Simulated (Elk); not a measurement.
# Cost against accuracy in the optics of CaO (Lime), part 2 of 2

Settings are changed, step by step, from a base run on CaO (Lime).

Elk 11.2.3 (patched build); DFT, LDA, all-electron APW+lo, Dirac cores, scalar-relativistic bands, independent-particle optical response without local fields.

So far. Step 7 (Ground state with TB-mBJ): With TB-mBJ the gap on the mesh is 5.39 eV, against 3.63 eV in the first ground state. Step 8 (Functional TB-mBJ): ε∞ goes from 3.74 to 2.86, the main peak goes from 10.2 to 10.5 eV and the centre of weight of the strongest loss peak goes from 12.8 to 13.1 eV, at 3.4 times the base run's time with the bands' step included (this step alone took 1.2 s, against 1.1 s).

**9. RPA with local fields, TB-mBJ (continued)**

Level of this step: DFT, mBJ, all-electron APW+lo, Dirac cores, scalar-relativistic bands, RPA, optical limit (Elk).

The runs together. The Im ε by photon energy; read off at these points:

```tsv
photon energy (eV)	functional TB-mBJ	RPA with local fields, TB-mBJ
0.00	0	-
0.50	0.00269	0.00239
1.00	0.00549	0.00488
1.50	0.00855	0.00759
2.00	0.0120	0.0107
2.50	0.0162	0.0143
3.00	0.0213	0.0188
3.50	0.0282	0.0248
4.00	0.0380	0.0332
4.50	0.0538	0.0465
5.00	0.0849	0.0724
5.50	0.199	0.165
6.00	0.868	0.697
6.50	1.28	1.04
7.00	1.90	1.55
7.50	1.88	1.57
8.00	2.65	2.33
8.50	2.64	2.33
9.00	2.99	2.64
9.50	4.25	3.92
10.00	4.60	4.33
10.50	5.28	5.15
10.56	5.30	5.22
11.00	3.55	3.59
11.50	2.59	2.64
12.00	1.69	1.73
12.50	0.831	0.858
13.00	0.493	0.491
13.50	0.359	0.350
14.00	0.335	0.306
14.50	0.443	0.406
15.00	0.308	0.276
15.50	0.249	0.221
```

Against “functional TB-mBJ”: ε∞ goes from 2.86 to 2.69, the main peak hardly moves (10.54 to 10.56 eV) and the centre of weight of the strongest loss peak goes from 13.1 to 13.2 eV, at 4.5 times that run's time with the bands' step included (this step alone took 73 s, against 1.2 s).

**10. Bootstrap kernel, TB-mBJ**

A long-range kernel whose strength is iterated with ε.

This step: DFT, mBJ, all-electron APW+lo, Dirac cores, scalar-relativistic bands, linear-response TDDFT with the bootstrap kernel, optical limit (Elk 11.2.3 (patched build)).

elk.in

```
tasks
  320

fxctype
  210

gmaxrf
  1.9

optcomp
  1 1

xctype
  100 208 12

metagga
  .true.

nempty
  12

lorbcnd
  .true.

rgkmax
  7.0

swidth
  0.0055124

wplot
  400 100 0
  0.0 0.58799

sppath
  './'

avec
  0.000000000000 4.547625918912 4.547625918912
  4.547625918912 0.000000000000 4.547625918912
  4.547625918912 4.547625918912 0.000000000000

atoms
  2
  'Ca.in'
  1
  0.000000000000 0.000000000000 0.000000000000   0.000 0.000 0.000
  'O.in'
  1
  0.500000000000 0.500000000000 0.500000000000   0.000 0.000 0.000

ngridk
  11 11 11
```

The run is started by

```sh
$ OMP_NUM_THREADS=4 elk
```

Output:

```text
┌─────────────────────────────────┐
│ Elk code version 11.2.3 started │
└─────────────────────────────────┘

Info(readinput): parameters set by metagga option
 lmaxi : 2
 gmaxvr :    16.00000000
 nrmtscf :    3.000000000
 msmgmt : 4
 epspot :    1000000.000
 epsengy :   0.1000000000E-05
 rminall :   0.1000000000E-04

┌────────────────────┐
│ Current task : 320 │
└────────────────────┘
Info(tddftlr): done 10 bootstrap iterations
 head of matrix v⁻¹⸍² f_xc v⁻¹⸍² :   0.2684495638
  multiplied by -4π gives α :   -3.373436710

Info(tddftlr):
 Dielectric tensor written to EPSILON_TDDFT_ij.OUT
 Inverse written to EPSINV_TDDFT_ij.OUT
 Macroscopic part written to EPSM_TDDFT_ij.OUT
 for components
  i = 1, j = 1

 Faraday angle parameters Δδ and Δβ written to FARADAY.OUT
 MOKE Kerr angle written to KERR_TDDFT.OUT
 Magnetic linear dichroism (MLD) spectrum written to MLD.OUT

 Note that the q-vector is zero and therefore the head of the
 tensor is a 3 × 3 matrix and the wings are 3 × ngrf matrices

┌──────────────────┐
│ Elk code stopped │
└──────────────────┘
```

It took 73 s on 4 threads of Arm Neoverse V2, shared host; peak memory 0.08 GiB; 4.7 min of CPU time.

Numbers from this step:

| Property | Result |
| --- | --- |
| electronic dielectric constant ε∞, mean over x, y and z (by symmetry where fewer were run) | 3.260 |
| main peak of Im epsilon, first axis | 9.091 eV |
| centre of weight of the strongest loss peak in the window | 12.96 eV |

TB-mBJ gaps from this build of Elk lie 0.1 to 0.25 eV off published all-electron values in test cases.

The Im ε has structure finer than the step of the table below, so its rows give means over 0.5 eV, whole bins alone (the curve runs from 0.0400 to 16.0 eV). Peaks (eV: height): RPA with local fields, TB-mBJ 10.56: 5.22; bootstrap kernel, TB-mBJ 7.00: 4.54, 7.84: 5.24, 8.56: 5.22, 9.08: 5.89.

The runs together. Im ε against photon energy; means over each step:

```tsv
photon energy (eV)	RPA with local fields, TB-mBJ	bootstrap kernel, TB-mBJ
0.5	0.00239	0.00429
1.0	0.00489	0.00880
1.5	0.00760	0.0138
2.0	0.0107	0.0196
2.5	0.0143	0.0268
3.0	0.0189	0.0361
3.5	0.0249	0.0491
4.0	0.0334	0.0688
4.5	0.0470	0.103
5.0	0.0743	0.178
5.5	0.190	0.542
6.0	0.643	1.98
6.5	0.957	2.80
7.0	1.42	4.06
7.5	1.64	4.20
8.0	2.10	4.45
8.5	2.30	4.87
9.0	2.74	5.39
9.5	3.97	5.04
10.0	4.38	3.86
10.5	4.89	3.08
11.0	3.55	1.88
11.5	2.59	1.43
12.0	1.71	0.973
12.5	0.868	0.542
13.0	0.498	0.364
13.5	0.354	0.284
14.0	0.298	0.267
14.5	0.370	0.347
15.0	0.291	0.286
15.5	0.259	0.272
```

Against “RPA with local fields, TB-mBJ”: ε∞ goes from 2.69 to 3.26, the main peak, at 10.6 eV before, now lies at 9.09 eV and the centre of weight of the strongest loss peak goes from 13.2 to 13.0 eV, at about the same cost with the bands' step included (this step alone took 73 s, against 73 s).

**11. The ladder**

Times include the step that made the bands; memory is that of the last step alone.

Times are for 4 threads of Arm Neoverse V2, shared host. The runs compared:

```tsv
no.	run	electronic dielectric constant ε∞, mean over x, y and z (by symmetry where fewer were run)	main peak of Im epsilon, first axis (eV)	centre of weight of the strongest loss peak in the window (eV)	time	memory (GiB)
1	independent particles	3.737	10.24	12.82	6 s	0.03
2	RPA with local fields	3.529	10.24	12.88	48 s	0.04
3	functional PBE	3.590	10.29	12.90	7.2 s	0.03
4	functional TB-mBJ	2.861	10.54	13.13	20 s	0.04
5	RPA with local fields, TB-mBJ	2.688	10.56	13.22	92 s	0.08
6	bootstrap kernel, TB-mBJ	3.260	9.091	12.96	93 s	0.08
```

**12. What came out**

```yaml
electronic_dielectric_constant_eps_infinity_mean_over_x_y_and_z_by_symmetry_where_fewer_were_run_independent_particles: 3.74
main_peak_of_im_epsilon_first_axis: 10.2 eV
centre_of_weight_of_the_strongest_loss_peak_in_the_window_first_axis: 12.8 eV
```

In words: ε∞ moves most in “RPA with local fields, TB-mBJ” (-28 %), “functional TB-mBJ” (-23 %) and “bootstrap kernel, TB-mBJ, local fields included” (-13 %). On the mesh the gap is 3.63 eV and the least direct gap 4.01 eV, so on this mesh the band edges lie at different points. With PBE the gap on the mesh is 3.84 eV, against 3.63 eV in the first ground state. With TB-mBJ the gap on the mesh is 5.39 eV, against 3.63 eV in the first ground state. Across the runs of step 11 the electronic dielectric constant ε∞, mean over x, y and z (by symmetry where fewer were run) runs from 2.69 (RPA with local fields, TB-mBJ) to 3.74 (independent particles), while the wall time spans a factor of 15. In the base spectrum excitons and phonon-assisted transitions are missing, and so are local fields; LDA gaps are as a rule too small, which pulls the onset down and ε∞ up. Long-range and bootstrap kernels model the attraction of electron and hole only roughly. The sum runs over mesh points, so small or evenly spaced maxima can still be ripples of the mesh.

[Machine, clock and banner lines and Python warnings are left out of the logs.]

[Logs are printed without paths, hosts, clocks, repeated set-up lines and the standing remarks that a program may print on its own settings, such as how far it seeks lower states.]

[Hosts, paths, dates, database ids (printed as entryN), source tags and the programs' standing remarks are cut or masked in the printed files.]
